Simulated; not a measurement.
# AlCo (Pm-3m): optical mode 1 T1u, doublet against strain, fitted and tested on a withheld row

System: AlCo (Pm-3m), 1 Al and 1 Co in the cell. From the study “AlCo (Pm-3m): modes against biaxial strain in the (111) plane”.

Method: DFT PBEsol, scalar-relativistic, plane waves, PAW; PAW set soft_1. Settings shared by all rows: cutoff 420 eV. These are harmonic frequencies at zero temperature: anharmonic shifts, linewidths and thermal expansion are left out. The runs are without spin polarisation, although Co often carries a moment. The PAW files were made for PBE; the program adapts parts of them to the functional of the run, but their partial waves stay those of PBE, an approximation that was not tested in this session. Only the zone centre was solved, so an instability at another wavevector cannot show here.

Optical modes are counted from below at rest and tracked from member to member by their patterns, and modes that stay within 0.3 cm⁻¹ of each other stand once; labels, where given, are those at rest; the edges not held and the atoms are relaxed in each cell; all runs use 16×16×16 k points and Methfessel-Paxton smearing of 0.2 eV.

Results; the value marked ? is withheld:

| strain (%) | optical mode 1 T1u, doublet (cm⁻¹) |
| --- | --- |
| -4 | 406.2 |
| -3 | 389.6 |
| -2 | 373.0 |
| -1 | 356.4 |
| 0 | 339.9 |
| 1 | 323.5 |
| 2 | ? |
| 3 | 291.0 |
| 4 | 274.9 |

**Question.** What optical mode 1 T1u, doublet should the row at strain = 2 % hold? Fit a suitable law to the other rows.

**Law.** A mode that keeps its pattern shifts smoothly with strain, linearly at first; a cubic holds the slope and its change. In symbols, ω = c0 + c1 x + c2 x² + c3 x³, x in %, with optical mode 1 T1u, doublet in cm⁻¹.

**Fit.** Least squares on 8 rows gives c0 = 339.917, c1 = -16.463, c2 = 0.040346 and c3 = 0.0031924.

| strain (%) | computed | fit | computed − fit |
| --- | --- | --- | --- |
| -4 | 406.2 | 406.21 | -0.01 |
| -3 | 389.6 | 389.58 | 0.02 |
| -2 | 373.0 | 372.98 | 0.02 |
| -1 | 356.4 | 356.42 | -0.02 |
| 0 | 339.9 | 339.92 | -0.02 |
| 1 | 323.5 | 323.50 | 0.00 |
| 3 | 291.0 | 290.98 | 0.02 |
| 4 | 274.9 | 274.91 | -0.01 |

At zero strain the mode shifts by -16.5 cm⁻¹, or -4.84 %, for each percent of strain.

**Prediction.** At strain = 2 % the law predicts 307.18 cm⁻¹. The computed value is 307.2 cm⁻¹, within one unit of its last digit of the prediction. The row lies between fitted rows, so this is an interpolation. The miss is of the size of the rounding of the printed values.

Wall times in the study that this comes from, which may hold more runs than are used here (PBEsol, AlCo, 2 atoms, cutoff 420 eV), all on 4 threads of Arm Neoverse V2, shared host:

| run | k-mesh | runs | wall time |
| --- | --- | --- | --- |
| cell relaxation | 14×14×14 | 1 | 2.4 s |
| cell relaxation | 16×16×16 | 9 | 2.7 to 8 s each |
| DFPT phonons | 16×16×16 | 9 | 7.2 to 19 s each |

[Hosts, paths, dates, database ids (printed as entryN), source tags and the programs' standing remarks are cut or masked in the printed files.]
